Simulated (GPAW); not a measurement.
# Quasiparticle gap of SrMg2Sb2 (P-3m1) in GPAW, part 2 of 2

Aim: the G0W0 gap of SrMg2Sb2 (P-3m1) on LDA, step by step.

GPAW 26.7.0; LDA and many-body steps on it, plane waves. Known limits of the many-body steps: not at the basis limit; no spin-orbit coupling; coarse k mesh.

So far. Step 2 (Ground state): The gap is indirect, with the least direct gap 0.59 eV higher. Step 3 (Empty states on the mesh, 3×3×2 mesh, 96 bands): On this mesh the gap is 1.225 eV. The earlier step found 0.945 eV, so this mesh misses an edge.

## Step 4: Screening and self-energy, 3×3×2 mesh, 86 bands, screening to 40 eV

G0W0 replaces the xc potential by the self-energy, built once from these orbitals. Only a window of levels is corrected, while the sums run over the empty bands that the input names.

This step: G0W0 on LDA, plane waves, PAW.

run.py reads:

```python
import json
import numpy as np
from gpaw.mpi import world
from gpaw.response.g0w0 import G0W0

gw = G0W0('full.gpw',
    filename='gw',
    kpts=[0, 2],
    bands=(28, 32),
    ecut=40,
    nbands=86,
    integrate_gamma='WS',
    ppa=True)
gw.calculate()
res = {mode: {k: v for k, v in r.items() if k != 'sigma_eskwn'}
       for mode, r in gw.all_results.items()}

if world.rank == 0:
    with open('result.json', 'w') as f:
        json.dump(res, f, default=lambda x: x.tolist())
```

Started as:

```
mpirun -n 4 gpaw python run.py
```

Numbers of over 12 decimals in the logs are rounded to 6 here.

What it wrote:

```text
Using integrator: PointIntegrator
FrequencyGridDescriptor(from 0.000+0.000j to 0.000+27.211j eV, 2 points)
Nonperiodic BCs:  [False False False]
Using integrator: PointIntegrator
FrequencyGridDescriptor(from 0.000+0.000j to 0.000+27.211j eV, 2 points)
Nonperiodic BCs:  [False False False]
  ___  _ _ _
 |   || | | |
 | | || | | |
 |__ ||_____|
 |___|

BZ k-points: Symmetries present (total): 12

  [... matrices ...]
18 k-points: 3 x 3 x 2 Monkhorst-Pack grid + [0.000000,0.000000,1/4]
6 k-points in the irreducible part of the Brillouin zone
       k-points in crystal coordinates                weights
   0:     0.00000000    0.00000000    0.00000000          1/18
   1:     0.00000000    0.00000000    0.50000000          1/18
   2:     0.33333333    0.00000000    0.00000000          6/18
   3:     0.33333333    0.00000000    0.50000000          6/18
   4:     0.33333333    0.33333333    0.00000000          2/18
   5:     0.33333333    0.33333333    0.50000000          2/18

Distributing spins, k-points and bands (1 x 2 x 4) over 4 processes
Number of blocks: 1

Quasi particle states:
k-points (IBZ indices): [0, 2]
Band range: (28, 32)
  [... matrices ...]
Computational parameters:
Plane wave cut-off: 40 eV
Number of bands: 86
Coulomb cutoff: None
Broadening: 0.1 eV

fxc modes: GW
Kernel: RPA
Using Godby-Needs plasmon-pole approximation:
  Fitting energy: i*E0, E0 = 1.000 Hartree
Summing all q:

Calculating screened Coulomb potential
No Coulomb truncation
FrequencyGridDescriptor(from 0.000+0.000j to 0.000+27.211j eV, 2 points)
Removing empty qpoint cache files...

Calculating chi0 body with:
    Ground state adapter containing:
    Number of spins: 1
    Number of kpoints: 18
    Number of irreducible kpoints: 6
    Number of completely occupied states: 30
    Number of partially occupied states: 30
    Occupied states memory: 10.546875 M / cpu

    Linear response parametrization:
    q_c: [0.0, 0.0, 0.0]
    Number of frequency points: 2
    Planewave cutoff: 40.0
    Number of bands: 86
    Number of planewaves: 99
    Broadening (eta): 1e-06
    comm.size: 4
    kncomm.size: 4
    blockcomm.size: 1

    Memory estimate of potentially large arrays:
        chi0_wGG: 0.299103 M / cpu
Integrating chi0 body.

Symmetries of q_c:
    Direct symmetries (Uq -> q): 12
    Indirect symmetries (TUq -> q): 0
In total 12 allowed symmetries.

  [... matrices ...]
6 groups of equivalent kpoints. 66.666667% reduction.

Integral kind: response function
Integrating chi0 head and wings.

Symmetries of q_c:
    Direct symmetries (Uq -> q): 12
    Indirect symmetries (TUq -> q): 0
In total 12 allowed symmetries.

  [... matrices ...]
6 groups of equivalent kpoints. 66.666667% reduction.

Integral kind: response function wings

Calculating chi0 body with:
    Ground state adapter containing:
    Number of spins: 1
    Number of kpoints: 18
    Number of irreducible kpoints: 6
    Number of completely occupied states: 30
    Number of partially occupied states: 30
    Occupied states memory: 10.546875 M / cpu

[... the further q-points ...]

Results:
f:      Occupation numbers
eps:     KS-eigenvalues [eV]
vxc:     KS vxc [eV]
exx:     Exact exchange [eV]
sigma:   Self-energies [eV]
dsigma:  Self-energy derivatives
Z:       Renormalization factors
qp:      QP-energies [eV]

k-point 0 (0): (0.000, 0.000, 0.000)                GW
band       f     eps     vxc     exx   sigma  dsigma       Z      qp
                                                                   GW
  28   1.000   4.234 -12.843 -14.151   1.667  -0.268   0.788   4.518
  29   1.000   4.234 -12.843 -14.151   1.667  -0.268   0.788   4.518
  30   0.000   5.769 -10.773  -6.592  -3.154  -0.264   0.791   6.581
  31   0.000   5.822 -11.877  -7.437  -3.138  -0.254   0.797   6.860

k-point 1 (2): (0.333, 0.000, 0.000)                GW
band       f     eps     vxc     exx   sigma  dsigma       Z      qp
                                                                   GW
  28   1.000   3.240 -11.894 -13.218   1.570  -0.279   0.782   3.432
  29   1.000   3.420 -12.240 -13.706   1.720  -0.278   0.782   3.619
  30   0.000   5.459  -9.460  -5.395  -3.235  -0.258   0.795   6.118
  31   0.000   6.846 -10.739  -6.257  -3.372  -0.262   0.793   7.726
```

Elapsed: 19 s, on 4 MPI ranks of Arm Neoverse V1, shared host; peak memory 1.5 GiB; 74 s of CPU time.

This step gave:

```yaml
g0w0_gap_on_the_points_computed: 1.600 eV
least_direct_g0w0_gap_on_the_computed_points: 2.064 eV
z_at_the_valence_top: 0.7884
z_at_the_conduction_bottom: 0.7948
starting_gap_on_the_mesh: 1.225 eV
k_of_the_valence_top: 0, 0, 0
k_of_the_conduction_bottom: 0.3333, 0, 0
```

The gap on the mesh goes from 1.22 eV to 1.60 eV, a correction of +0.38 eV. The start differs from the 0.94 eV found before because the two sample other k points.

Limits: finite bands, cutoff and mesh; no spin-orbit coupling; coarse k mesh. v1 is the top filled band, c1 the lowest empty one. The levels before and after the correction (eV, zero at the valence-band top of each column):

```csv
,conduction bottom,valence top
Kohn-Sham,1.22,0.00
G0W0,1.60,0.00
```

```csv
,level,energy (eV)
Kohn-Sham,Γ v2-v1,0.000
Kohn-Sham,Γ c1,1.535
Kohn-Sham,Γ c2,1.588
Kohn-Sham,(0.333 0 0) v2,-0.994
Kohn-Sham,(0.333 0 0) v1,-0.814
Kohn-Sham,(0.333 0 0) c1,1.225
Kohn-Sham,(0.333 0 0) c2,2.612
G0W0,Γ v2-v1,0.000
G0W0,Γ c1,2.064
G0W0,Γ c2,2.343
G0W0,(0.333 0 0) v2,-1.085
G0W0,(0.333 0 0) v1,-0.899
G0W0,(0.333 0 0) c1,1.600
G0W0,(0.333 0 0) c2,3.209
```

## Step 5: Where the time went

Times are wall times on 4 MPI ranks of Arm Neoverse V1, shared host, good to a factor of about two.

```csv
step,time,share,memory (GiB)
ground state,58 s,58 %,0.83
empty states on the mesh,23 s,23 %,0.79
screening and self-energy,19 s,19 %,1.5
```

## Step 6: Results

```yaml
lda_gap: 0.94 eV, indirect
g0w0_gap_on_the_mesh: 1.60 eV
g0w0_gap_over_the_zone_rigid_shift: 1.32 eV
gw_settings: 3×3×2 mesh, 86 bands, screening to 40 eV, Godby-Needs plasmon pole
known_limits: not at the basis limit; no spin-orbit coupling; coarse k mesh
```

What this shows: G0W0 moves the gap on the mesh from 1.22 eV to 1.60 eV (+0.38 eV), with Z of 0.79 and 0.79 at the edges. The mesh misses the band edges by 0.28 eV in all; a rigid shift gives 1.32 eV for the zone. Only 2 of the mesh's irreducible points were corrected, so a valley elsewhere could overtake. The dearest step here is «ground state». Bands and cutoff are finite, so the gap is not at the basis limit. The miss can reach some tenths of an eV and take either sign; the mesh is an error of its own. These stock PAW sets were not made for GW. In the G0W0 run levels were corrected at 2 k points alone, so a gap called «on the mesh» is the least over those, and an edge elsewhere would be missed. A denser mesh or path gives a starting gap of 0.94 eV: the GW mesh misses a band edge, so its gaps are not the fundamental one. The 3×3×2 mesh is coarse for this cell, which bears on the long-range parts of exchange and screening. The many-body steps are scalar-relativistic: spin-orbit coupling is not in them.

[Paths, hosts, dates, memory and timing lines, banners, echoed tables and standing remarks are left out of the program output.]

[Logs are printed without paths, hosts, clocks, repeated set-up lines and the standing remarks that a program may print on its own settings, such as how far it seeks lower states.]

[Runs of the session that timed out or met a known fault of the program may be left out.]

[Hosts, paths, dates, database ids (printed as entryN), source tags and the programs' standing remarks are cut or masked in the printed files.]
